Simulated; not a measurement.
# The substitutional impurity I_F in LiF (Fm-3m) at charge +1

One charge state (+1) of a substitutional impurity in LiF (Fm-3m), run in a cell of 54 host atoms with 1 F taken out and 1 I put in.

Calculated with an electronic-structure code; plane-wave PAW DFT, PBEsol and HSE06; relaxation and single points of a defect supercell at fixed charge in a uniform background.

## 1. The starting structure

The cell holds 54 atoms: 27 Li, 26 F and 1 I. Its edges and angles: a = 8.499 Å, b = 8.499 Å, c = 8.499 Å, α = 60.0°, β = 60.0°, γ = 60.0°. It derives from LiF (space group Fm-3m). Nearest the centre at fractional (0.500, 0.500, 0.500): I28 at 0.00 Å, Li29 at 2.00 Å, Li35 at 2.00 Å, Li51 at 2.00 Å, Li47 at 2.00 Å, Li45 at 2.00 Å, Li33 at 2.00 Å, F12 at 2.83 Å. The cell carries charge +1.

As a file:

```xyz
54
Lattice="0.0000 6.0099 6.0099 6.0099 0.0000 6.0099 6.0099 6.0099 0.0000" Properties=species:S:1:pos:R:3 pbc="T T T"
Li    0.0000    0.0000    0.0000
F     2.0033    2.0033    2.0033
Li    2.0033    2.0033    0.0000
F     4.0066    4.0066    2.0033
Li    4.0066    4.0066    0.0000
F     6.0099    6.0099    2.0033
Li    2.0033    0.0000    2.0033
F     4.0066    2.0033    4.0066
Li    4.0066    2.0033    2.0033
F     6.0099    4.0066    4.0066
Li    6.0099    4.0066    2.0033
F     8.0132    6.0099    4.0066
Li    4.0066    0.0000    4.0066
F     6.0099    2.0033    6.0099
Li    6.0099    2.0033    4.0066
F     8.0132    4.0066    6.0099
Li    8.0132    4.0066    4.0066
F    10.0165    6.0099    6.0099
Li    0.0000    2.0033    2.0033
F     2.0033    4.0066    4.0066
Li    2.0033    4.0066    2.0033
F     4.0066    6.0099    4.0066
Li    4.0066    6.0099    2.0033
F     6.0099    8.0132    4.0066
Li    2.0033    2.0033    4.0066
F     4.0066    4.0066    6.0099
Li    4.0066    4.0066    4.0066
I     6.0099    6.0099    6.0099
Li    6.0099    6.0099    4.0066
F     8.0132    8.0132    6.0099
Li    4.0066    2.0033    6.0099
F     6.0099    4.0066    8.0132
Li    6.0099    4.0066    6.0099
F     8.0132    6.0099    8.0132
Li    8.0132    6.0099    6.0099
F    10.0165    8.0132    8.0132
Li    0.0000    4.0066    4.0066
F     2.0033    6.0099    6.0099
Li    2.0033    6.0099    4.0066
F     4.0066    8.0132    6.0099
Li    4.0066    8.0132    4.0066
F     6.0099   10.0165    6.0099
Li    2.0033    4.0066    6.0099
F     4.0066    6.0099    8.0132
Li    4.0066    6.0099    6.0099
F     6.0099    8.0132    8.0132
Li    6.0099    8.0132    6.0099
F     8.0132   10.0165    8.0132
Li    4.0066    4.0066    8.0132
F     6.0099    6.0099   10.0165
Li    6.0099    6.0099    8.0132
F     8.0132    8.0132   10.0165
Li    8.0132    8.0132    8.0132
F    10.0165   10.0165   10.0165
```

Known beforehand: the electronic dielectric constant, 2.09, and the static one, 9.46, from a response run on this crystal (DFPT, PBEsol) at that run's own cell.

The cell's shortest repeat is 8.5 Å.

The total moment is held at 1 μB.

## 2. Geometry, PBEsol

Random displacements of about 0.05 Å break the site symmetry at the start, so that the relaxation can reach a distorted minimum if there is one. Forces are taken at one point at (¼, ¼, ¼). The cell holds 1 electron fewer than the neutral one, with a uniform background that keeps it neutral on the whole. The electron count is odd, so at least one spin is unpaired; this run locks the moment at 1 μB.

File qp1_M1.relax/input.yaml:

```yaml
crystal:
  lattice:
    - [0.0, 2.00329385, 2.00329385]
    - [2.00329385, 0.0, 2.00329385]
    - [2.00329385, 2.00329385, 0.0]
  atoms:
    - { symbol: Li, position: [0.0, 0.0, 0.0] }
    - { symbol: F, position: [0.5, 0.5, 0.5] }
  supercell: [3, 3, 3]
  defects: [{ substitution: { at: 27, symbol: I } }]
total_charge: 1
basis:
  ecutwfc: 420
  xc_grid: 2
hamiltonian:
  xc: pbesol
  pseudopotentials: { kind: paw, paw: { folder: soft_1 }, xc_functional: pbe }
kpoints:
  mp_grid: { grid: [1, 1, 1], shift: [0.25, 0.25, 0.25] }
magnetization:
  spin_polarized: true
  initial_magnetization: 1
  spin_locking: { lock_magnetization: hard }
scf:
  occupations: { method: fixed }
  max_iter: 60
output:
  forces: true
  charged_corrections:
    epsilon: 2.09
    static_epsilon: 9.46
    defect_position: [0.5, 0.5, 0.5]
relax:
  f_tol: 0.02
  max_steps: 60
  random_displacement: { amplitude: 0.05, seed: 5049 }
checkpoint:
  write: "../qp1_M1.relax.run"
  compress: false
  write_wavefunctions: true
  write_every: 100000
```

Launch:

```sh
$ dft run input.yaml --threads 4 --pin off --max-ram 14131MiB --backend cpu --events-out ev --progress --plain --runs-dir out
```

Numbers of over 12 decimals in the logs are rounded to 6 here.

The program printed:

```text
[... repeated set-up lines and file paths are left out, and long positions are rounded to six places ...]
Engine: dft, aarch64-unknown-linux-gnu
Pseudopotentials: kind: paw
Pseudopotential: Li, paw, valence charge 3, recommended cutoff 420 eV (normal), soft_1/Li.paw
Pseudopotential: F, paw, valence charge 7, recommended cutoff 420 eV (normal), soft_1/F.paw
Pseudopotential: I, paw, valence charge 17, recommended cutoff 420 eV (normal), soft_1/I.paw
Functional definition: PBEsol
  exchange = pbesol_x
  correlation = pbesol_c
Crystal: 54 atoms, lattice volume = 434.138 Å³
Basis set: ecut = 420 eV, 8441 PW (Γ), exchange–correlation on 120×120×120 points (8 copies of the dense FFT grid, shifted against one another)
Bands: 194, of which v1, the nominal top of the filled ones, is band 140 counted from 1 (139 counted from 0)
Symmetry: 1 space group operations
k-points: 1
Non-local potential: Li, projectors of the file, l = 0: 3, l = 1: 2, l = 2: 1
Non-local potential: F, projectors of the file, l = 0: 2, l = 1: 2, l = 2: 1
Non-local potential: I, projectors of the file, l = 0: 2, l = 1: 2, l = 2: 2, l = 3: 1
PAW form: soft (Blöchl's): semilocal exchange-correlation on the pseudo side does not see the compensation charge
PAW frozen core: F, regenerated for the run's functional, and the local potential with it (the file was generated under x = pbe(κ = 0.804, μ = 0.219515), c = pbe(β = 0.066725))
PAW frozen core: I, regenerated for the run's functional, and the local potential with it (the file was generated under x = pbe(κ = 0.804, μ = 0.219515), c = pbe(β = 0.066725))
PAW one-centre angular grid: Li, 110 points (default); XC on 64 Gauss nodes
PAW one-centre angular grid: F, 110 points (default); XC on 64 Gauss nodes
PAW one-centre angular grid: I, 590 points (default); XC on 64 Gauss nodes
Initial density: superposition of atomic densities (chi_scale 0.1, normalization cell, long waves kept (reshape's long-wave potential 0.97 eV rms))
Starting moments: Σ|m| = 1 μB on 54 of 54 sites
Initial wavefunctions: pseudopotential atomic-orbital guess
Functional: x = pbesol(κ = 0.804, μ = 0.123457), c = pbesol(β = 0.046)
SCF iter   1: F=—  HF=-33813.977507 eV  |F-HF|=—  |Δ(HF+E_count)|=         —  Δρ=4.76e-2 (↑4.05e-2 ↓4.76e-2)  dr2=4.89e1  dr2_m=2.69e-1  M=1.000 μB ∫|m|=1.027 μB  β_m=0.30  ethr=3.10e-3  ⟨swp⟩=6.0  Hψ=1334  notcnv=0  defer=104
preconditioner: auto → Resta (q_TF=auto, 2.534 Å⁻¹)  ε∞=3.0  [insulator: Δε(μ)=0.035 eV  Ē_g=18.588 eV  n_scr=112 (ndim 8)  ℏωp=26.1 eV  f_vac=0.000  ε∞_Penn≈3.0]
spin=Collinear: Resta preconditioning applied to the charge; magnetization (m = ρ↑ − ρ↓) channel mixes plain (no charge-response kernel on spin).
SCF iter   2: F=—  HF=-33805.396723 eV  |F-HF|=—  |Δ(HF+E_count)|=    8.58e0  Δρ=3.36e-2 (↑2.51e-2 ↓3.36e-2)  dr2=2.20e1  dr2_m=3.53e-1  M=1.000 μB ∫|m|=1.048 μB  β_m=0.51  ethr=3.10e-3  ⟨swp⟩=5.0  Hψ=707  notcnv=0  defer=102
[...]
SCF iter   8: F=—  HF=-33801.041094 eV  |F-HF|=—  |Δ(HF+E_count)|=   6.73e-3  Δρ=1.18e-2 (↑1.22e-3 ↓1.18e-2)  dr2=6.50e-1  dr2_m=1.29e-1  M=1.000 μB ∫|m|=1.088 μB  β_m=0.41  ethr=1.14e-4  ⟨swp⟩=2.5  Hψ=412  notcnv=0  defer=105
SCF iter   9: F=—  HF=-33801.012949 eV  |F-HF|=—  |Δ(HF+E_count)|=   2.81e-2  Δρ=8.06e-3 (↑8.55e-4 ↓8.06e-3)  dr2=2.97e-1  dr2_m=6.15e-2  M=1.000 μB ∫|m|=1.067 μB  β_m=0.35  ethr=1.14e-4  ⟨swp⟩=2.0  Hψ=385  notcnv=0  defer=104
SCF iter  10: F=—  HF=-33801.012693 eV  |F-HF|=—  |Δ(HF+E_count)|=   2.56e-4  Δρ=7.19e-3 (↑7.39e-4 ↓7.19e-3)  dr2=2.36e-1  dr2_m=4.91e-2  M=1.000 μB ∫|m|=1.077 μB  β_m=0.26  ethr=1.07e-4  ⟨swp⟩=1.5  Hψ=294  notcnv=0  defer=102
[...]
SCF iter  51: F=-33800.633789 eV  HF=-33801.005425 eV  |F-HF|=3.72e-1  |Δ(HF+E_count)|=   5.04e-4  Δρ=1.15e-2 (↑3.00e-5 ↓1.15e-2)  dr2=5.94e-1  dr2_m=1.31e-1  M=1.000 μB ∫|m|=1.084 μB  β_m=0.22  ethr=1.08e-6  ⟨swp⟩=1.0  Hψ=288  notcnv=0  defer=104  recentre
SCF iter  52: F=-33800.880091 eV  HF=-33801.005152 eV  |F-HF|=1.25e-1  |Δ(HF+E_count)|=   2.73e-4  Δρ=6.86e-3 (↑2.42e-5 ↓6.86e-3)  dr2=2.08e-1  dr2_m=4.66e-2  M=1.000 μB ∫|m|=1.064 μB  β_m=0.22  ethr=1.08e-6  ⟨swp⟩=1.0  Hψ=288  notcnv=0  defer=103  recentre
SCF iter  53: F=-33800.998598 eV  HF=-33801.004943 eV  |F-HF|=6.35e-3  |Δ(HF+E_count)|=   2.09e-4  Δρ=1.62e-3 (↑1.97e-5 ↓1.62e-3)  dr2=1.13e-2  dr2_m=2.63e-3  M=1.000 μB ∫|m|=1.056 μB  β_m=0.15  ethr=1.08e-6  ⟨swp⟩=1.0  Hψ=288  notcnv=0  defer=102
SCF iter  54: F=-33801.003237 eV  HF=-33801.004948 eV  |F-HF|=1.71e-3  |Δ(HF+E_count)|=   4.64e-6  Δρ=8.58e-4 (↑1.80e-5 ↓8.58e-4)  dr2=3.15e-3  dr2_m=7.40e-4  M=1.000 μB ∫|m|=1.056 μB  β_m=0.09  ethr=1.08e-6  ⟨swp⟩=1.0  Hψ=288  notcnv=0  defer=102
SCF iter  55: F=-33801.004124 eV  HF=-33801.004975 eV  |F-HF|=8.50e-4  |Δ(HF+E_count)|=   2.73e-5  Δρ=6.10e-4 (↑1.35e-5 ↓6.10e-4)  dr2=1.58e-3  dr2_m=3.76e-4  M=1.000 μB ∫|m|=1.056 μB  β_m=0.07  ethr=1.08e-6  ⟨swp⟩=1.0  Hψ=288  notcnv=0  defer=102
SCF iter  56: F=-33801.004191 eV  HF=-33801.004981 eV  |F-HF|=7.90e-4  |Δ(HF+E_count)|=   6.25e-6  Δρ=5.81e-4 (↑1.14e-5 ↓5.81e-4)  dr2=1.45e-3  dr2_m=3.43e-4  M=1.000 μB ∫|m|=1.056 μB  β_m=0.04  ethr=5.67e-7  ⟨swp⟩=1.0  Hψ=288  notcnv=0  defer=102
SCF iter  57: F=-33801.003991 eV  HF=-33801.004988 eV  |F-HF|=9.98e-4  |Δ(HF+E_count)|=   7.22e-6  Δρ=6.19e-4 (↑1.03e-5 ↓6.19e-4)  dr2=1.68e-3  dr2_m=3.87e-4  M=1.000 μB ∫|m|=1.056 μB  β_m=0.03  ethr=5.18e-7  ⟨swp⟩=1.0  Hψ=288  notcnv=0  defer=102
SCF iter  58: F=-33801.003696 eV  HF=-33801.004993 eV  |F-HF|=1.30e-3  |Δ(HF+E_count)|=   4.82e-6  Δρ=6.87e-4 (↑9.48e-6 ↓6.87e-4)  dr2=2.11e-3  dr2_m=4.75e-4  M=1.000 μB ∫|m|=1.056 μB  β_m=0.52  ethr=5.18e-7  ⟨swp⟩=1.0  Hψ=684  notcnv=0
SCF iter  59: F=-33800.997518 eV  HF=-33801.004987 eV  |F-HF|=7.47e-3  |Δ(HF+E_count)|=   6.48e-6  Δρ=1.68e-3 (↑1.28e-5 ↓1.68e-3)  dr2=1.24e-2  dr2_m=2.82e-3  M=1.000 μB ∫|m|=1.057 μB  β_m=0.15  ethr=5.18e-7  ⟨swp⟩=1.0  Hψ=684  notcnv=0  recentre
SCF iter  60: F=-33800.915648 eV  HF=-33801.005633 eV  |F-HF|=9.00e-2  |Δ(HF+E_count)|=   6.46e-4  Δρ=5.74e-3 (↑4.33e-5 ↓5.74e-3)  dr2=1.46e-1  dr2_m=3.26e-2  M=1.000 μB ∫|m|=1.066 μB  β_m=0.38  ethr=5.18e-7  ⟨swp⟩=1.0  Hψ=685  notcnv=0  recentre
Error: did not converge after 60 iterations: dr2 = 1.46e-1 (threshold 1.00e-5), under the density mixer `msr1`, which `scf.mixing.algorithm: auto` chose by the deck's other keys (a typed `msr1` with `scf.mixing.negative_modes: turned` turns such directions [...]
```

Elapsed: 41 s, on 4 threads of Arm Neoverse V1, shared host; peak memory 1.1 GiB.

Residual by cycle:

cycle, log10 residual and a bar from the least value:
```
        1        1.7 ##############################
        6       -0.1 ##################
       12       -0.3 ################
       17       -1.8 ######
       22       -2.0 #####
       28       -2.2 ####
       33       -2.2 ####
       39       -2.4 ###
       44       -2.5 ##
       49       -1.9 ######
       55       -2.8 
       60       -0.8 #############
```

The run stopped without converging, so none of its numbers is a property of the system.

After 60 cycles the residual stands at 0.15, against 0.39 at cycle 31 and a least value of 0.0014. The cap of 60 cycles in the input ended the loop.

The program's message: “Error: did not converge after 60 iterations: dr2 = 1.46e-1 (threshold 1.00e-5), under the density mixer `msr1`, which `scf.mixing.algorithm: auto` chose by the deck's other keys (a typed `msr1` with ` …”

## 3. Relaxing the atoms

Each atom starts 0.05 Å or so off its site in a random direction: a symmetric start keeps its symmetry, and would miss off-centre moves and Jahn–Teller distortions. Forces are taken at one point at (¼, ¼, ¼). The cell holds 1 electron fewer than the neutral one, with a uniform background that keeps it neutral on the whole. The electron count is odd, so at least one spin is unpaired; this run locks the moment at 1 μB.

Run again with a Fermi–Dirac width of 0.01 eV in place of fixed occupations.

qp1_M1.relax_smeared/input.yaml, as its differences from qp1_M1.relax/input.yaml of step 2:

```diff
@@ -24,3 +24,3 @@
 scf:
-  occupations: { method: fixed }
+  occupations: { method: fermi_dirac, width: 0.01 }
   max_iter: 60
@@ -37,3 +37,3 @@
 checkpoint:
-  write: "../qp1_M1.relax.run"
+  write: "../qp1_M1.relax_smeared.run"
   compress: false
```

The program printed:

```text
[...]
Crystal: 54 atoms, lattice volume = 434.138 Å³
Basis set: ecut = 420 eV, 8441 PW (Γ), exchange–correlation on 120×120×120 points (8 copies of the dense FFT grid, shifted against one another)
Bands: 194, of which v1, the nominal top of the filled ones, is band 140 counted from 1 (139 counted from 0)
Symmetry: 1 space group operations
k-points: 1
[...]
Starting moments: Σ|m| = 1 μB on 54 of 54 sites
[...]
SCF iter   1: F=—  HF=-33814.008510 eV  |F-HF|=—  |Δ(HF+E_count)|=         —  Δρ=4.72e-2 (↑4.05e-2 ↓4.72e-2)  dr2=4.88e1  dr2_m=2.24e-1  M=1.000 μB ∫|m|=1.024 μB  β_m=0.30  ethr=3.10e-3  ⟨swp⟩=8.0  Hψ=2028  notcnv=0  defer=74
[...]
SCF iter  21: F=-33801.018084 eV  HF=-33801.018084 eV  |F-HF|=1.75e-8  |Δ(HF+E_count)|=   1.34e-8  Δρ=2.99e-6 (↑6.24e-7 ↓2.99e-6)  dr2=3.64e-8  dr2_m=8.44e-9  M=1.000 μB ∫|m|=1.044 μB  ethr=1.16e-10  ⟨swp⟩=2.0  Hψ=479  notcnv=0
SCF 1 converged in 21 iterations: F = -33801.018084 eV  dr2 = 3.64e-8
[...]
relax step   1: F+E_penalty+E_count = -33801.01808354 eV  Δ(F+E_penalty+E_count) = +0.000e0 eV  max|allowed force component| = 6.112e0 eV/Å  Δτ_max = 0.0000 Å  (21 SCF iters, dr2 threshold 1.00e-5 eV, accepted)
[... the SCF cycles and remarks between the steps are left out from here to the last step ...]
relax step   2: F+E_penalty+E_count = -33805.48296956 eV  Δ(F+E_penalty+E_count) = -4.465e0 eV  max|allowed force component| = 2.696e0 eV/Å  Δτ_max = 0.1963 Å  (11 SCF iters, dr2 threshold 1.00e-4 eV, accepted)
relax step   3: F+E_penalty+E_count = -33806.80937818 eV  Δ(F+E_penalty+E_count) = -1.326e0 eV  max|allowed force component| = 1.219e0 eV/Å  Δτ_max = 0.2000 Å  (8 SCF iters, dr2 threshold 1.00e-4 eV, accepted)
relax step   4: F+E_penalty+E_count = -33807.14032677 eV  Δ(F+E_penalty+E_count) = -3.309e-1 eV  max|allowed force component| = 2.677e-1 eV/Å  Δτ_max = 0.0998 Å  (6 SCF iters, dr2 threshold 1.00e-4 eV, accepted)
relax step   5: F+E_penalty+E_count = -33807.09632577 eV  Δ(F+E_penalty+E_count) = +4.400e-2 eV  max|allowed force component| = 1.868e-1 eV/Å  Δτ_max = 0.1732 Å  (12 SCF iters, dr2 threshold 4.48e-6 eV, rejected (line search))
relax step   6: F+E_penalty+E_count = -33807.17760829 eV  Δ(F+E_penalty+E_count) = -3.728e-2 eV  max|allowed force component| = 6.775e-2 eV/Å  Δτ_max = 0.0717 Å  (10 SCF iters, accepted)
relax step   7: F+E_penalty+E_count = -33807.18132006 eV  Δ(F+E_penalty+E_count) = -3.712e-3 eV  max|allowed force component| = 2.184e-2 eV/Å  Δτ_max = 0.0121 Å  (8 SCF iters, accepted)
SCF iter   1: F=—  HF=-33807.181179 eV  |F-HF|=—  |Δ(HF+E_count)|=         —  Δρ=2.11e-4 (↑1.76e-4 ↓2.11e-4)  dr2=2.66e-4  dr2_m=8.67e-6  M=1.000 μB ∫|m|=1.106 μB  β_m=0.30  ethr=1.05e-6  ⟨swp⟩=5.0  Hψ=829  notcnv=0  defer=92
[...]
SCF iter   7: F=-33807.181824 eV  HF=-33807.181824 eV  |F-HF|=2.98e-10  |Δ(HF+E_count)|=   1.52e-8  Δρ=6.36e-7 (↑5.67e-7 ↓6.36e-7)  dr2=3.57e-9  dr2_m=3.52e-11  M=1.000 μB ∫|m|=1.106 μB  ethr=7.37e-12  ⟨swp⟩=1.0  Hψ=916  notcnv=0
SCF 8 converged in 7 iterations: F = -33807.181824 eV  dr2 = 3.57e-9
relax step   8: F+E_penalty+E_count = -33807.18182376 eV  Δ(F+E_penalty+E_count) = -5.037e-4 eV  max|allowed force component| = 1.161e-2 eV/Å  Δτ_max = 0.0035 Å  (7 SCF iters, accepted)
NSCF: frozen V_eff on 1 k-points
the band table was solved once a step of the walk had ended and its energy, with any forces and stress, was formed, with the checks that follow a solve (1778 applications of the Hamiltonian). They found nothing against the state; [...]
SCF converged after 7 iterations
Stability checked in part: among states of this total moment the steps that led to this state did not find it unstable. No probe was made; neither looks for a lower state of another moment (fixed_total_moment; see scf.lower_state_search)
Magnetization: 1.0000 μB (140.0000 up, 139.0000 down)
Absolute magnetization: 1.0789 μB (∫|ρ↑−ρ↓|, with the PAW one-centre terms)
[...]
Per-site moments (μB) at R_I (Å): [(6.3106339724063736e-6, 0.787971), (-4.540048044674819e-5, 0.818098), (2.226235078399702e-7, 0.794044), [... 51 left out ...]
Free energy (F): -33807.181824 eV
[...]
Internal energy: -33807.181823 eV  (E = F + TS)
E sigma→0 (E₀):  -33807.181824 eV
Entropy (-TS):   -0.000000 eV (-0.000 meV/atom)
Fermi energy:    4.121465 (↑ 7.592213, ↓ 4.121465) eV
[...]
--- Forces (eV/Å), atoms counted from 1 ---
  atom   1  Li     0.00073992     0.00021769     0.00103995
  atom   2  F      0.00253463     0.00494344    -0.00278293
  [... 7 atoms left out ...]
  atom  10  F      0.00283241    -0.00440141    -0.00294029
  [... 13 atoms left out ...]
  atom  24  F     -0.00210448    -0.00070041    -0.00218874
  [... 3 atoms left out ...]
  atom  28  I     -0.00300844    -0.00194658     0.00078264
  atom  29  Li     0.00307884     0.00633164     0.00644498
  [... 2 atoms left out ...]
  atom  32  F      0.00251372    -0.00405938    -0.00141441
  atom  33  Li     0.00435223     0.00432459     0.00363343
  [... 1 atom left out ...]
  atom  35  Li    -0.00292138    -0.01160702    -0.00019884
  [... 9 atoms left out ...]
  atom  45  Li     0.00369255     0.00514133     0.00289915
  [... 1 atom left out ...]
  atom  47  Li    -0.00700211    -0.00323957     0.00624963
  [... 3 atoms left out ...]
  atom  51  Li     0.00733384     0.01085158    -0.00407047
  [... 3 atoms left out ...]
  max |Σ_I F_I| component: 1.06e-5 eV/Å
--- Charged-cell corrections in eV (Makov–Payne, q = +1.000 e, ε = 9.460) ---
  F (periodic)     = -33807.181824  (uncorrected; the corrections below are reported, never added to it)
  E_corr1          = +0.290309  (monopole, q²α_M/2εL)
  F Makov-Payne    = -33806.891514  (F + E_corr1; no measured alignment; for a localised charge, not one spread in a band: unchecked)
  no potential alignment in this run, which stands beside a crystal: run the host's input off dft write-host-input, and read the two finished runs by dft place-levels (neither reads a slab, a wire or a sheet, whose cell leaves a vacuum)
--- Band table (eV) ---
[...]
--- Relaxed structure (8 steps of the walk, 7 accepted, 0 SCFs on fresh bases) ---
  F+E_penalty+E_count = -33807.18182376 eV   max|allowed force component| = 1.161e-2 eV/Å
  atoms:
    - { symbol: Li, position: [-9.332922025097275e-6, 9.684958643650977e-5, -0.000592] }
    - { symbol: F, position: [0.167180, 0.167799, 0.162494] }
    [... 7 atoms left out ...]
    - { symbol: F, position: [0.154960, 0.499012, 0.499203] }
    [... 13 atoms left out ...]
    - { symbol: F, position: [0.500466, 0.163758, 0.833933] }
    [... 3 atoms left out ...]
    - { symbol: I, position: [0.499369, 0.499660, 0.500467] }
    - { symbol: Li, position: [0.300644, 0.301023, 0.678230] }
    [... 2 atoms left out ...]
    - { symbol: F, position: [0.500792, 0.835786, 0.164956] }
    - { symbol: Li, position: [0.287225, 0.694723, 0.316357] }
    [... 1 atom left out ...]
    - { symbol: Li, position: [0.307040, 0.712260, 0.683651] }
    [... 9 atoms left out ...]
    - { symbol: Li, position: [0.693192, 0.287984, 0.315424] }
    [... 1 atom left out ...]
    - { symbol: Li, position: [0.712485, 0.303307, 0.682823] }
    [... 3 atoms left out ...]
    - { symbol: Li, position: [0.697645, 0.699959, 0.315250] }
    [... 3 atoms left out ...]
```

It took 88 s on 4 threads; peak memory 1.3 GiB; 5.7 min of CPU time.

The steps of the relaxation:

| step | energy less that of the first step (eV) | largest force component (eV/Å) |
| --- | --- | --- |
| 1 | 0.0000 | 6.1116 |
| 2 | -4.4649 | 2.6955 |
| 3 | -5.7913 | 1.2188 |
| 4 | -6.1222 | 0.2677 |
| 5 | -6.0782 | 0.1868 |
| 6 | -6.1595 | 0.0678 |
| 7 | -6.1632 | 0.0218 |
| 8 | -6.1637 | 0.0116 |

Relaxation step 5 was tried and not accepted.

The atoms that moved most (Å, from the sites as typed, ahead of the random displacement, the mean shift of all atoms taken out):

| atom | dx | dy | dz | length |
| --- | --- | --- | --- | --- |
| Li29 | -0.120 | -0.122 | -0.390 | 0.426 |
| Li51 | 0.096 | 0.083 | 0.387 | 0.407 |
| Li35 | 0.381 | -0.051 | 0.116 | 0.401 |
| Li47 | -0.079 | 0.378 | 0.095 | 0.398 |
| Li45 | -0.376 | 0.057 | -0.113 | 0.396 |
| Li33 | 0.071 | -0.374 | -0.108 | 0.396 |
| F10 | -0.006 | -0.070 | -0.076 | 0.103 |
| F22 | -0.070 | -0.006 | -0.076 | 0.103 |

The largest force component ends at 0.0116 eV/Å, within the tolerance of 0.02 eV/Å. The energy fell by 6.16 eV, counted from the randomly displaced start.

Neighbours of I28 at the end:

| atom | distance (Å) |
| --- | --- |
| Li47 | 2.380 |
| Li35 | 2.382 |
| Li33 | 2.385 |
| Li45 | 2.387 |
| Li29 | 2.395 |
| Li51 | 2.398 |
| F12 | 2.832 |
| F44 | 2.844 |
| F24 | 2.845 |
| F32 | 2.854 |
| F30 | 2.872 |
| F26 | 2.879 |

(Continued in part 2 of 3.)

[Logs are printed without paths, hosts, clocks, repeated set-up lines and the standing remarks that a program may print on its own settings, such as how far it seeks lower states.]

[Hosts, paths, dates, database ids (printed as entryN), source tags and the programs' standing remarks are cut or masked in the printed files.]

[A defect's name tells the site on which it was built; relaxed atoms can leave that site.]

[For some hosts the program warned that the k-mesh of the response run may be too coarse for force constants and the static dielectric constant; such warnings are not shown here.]
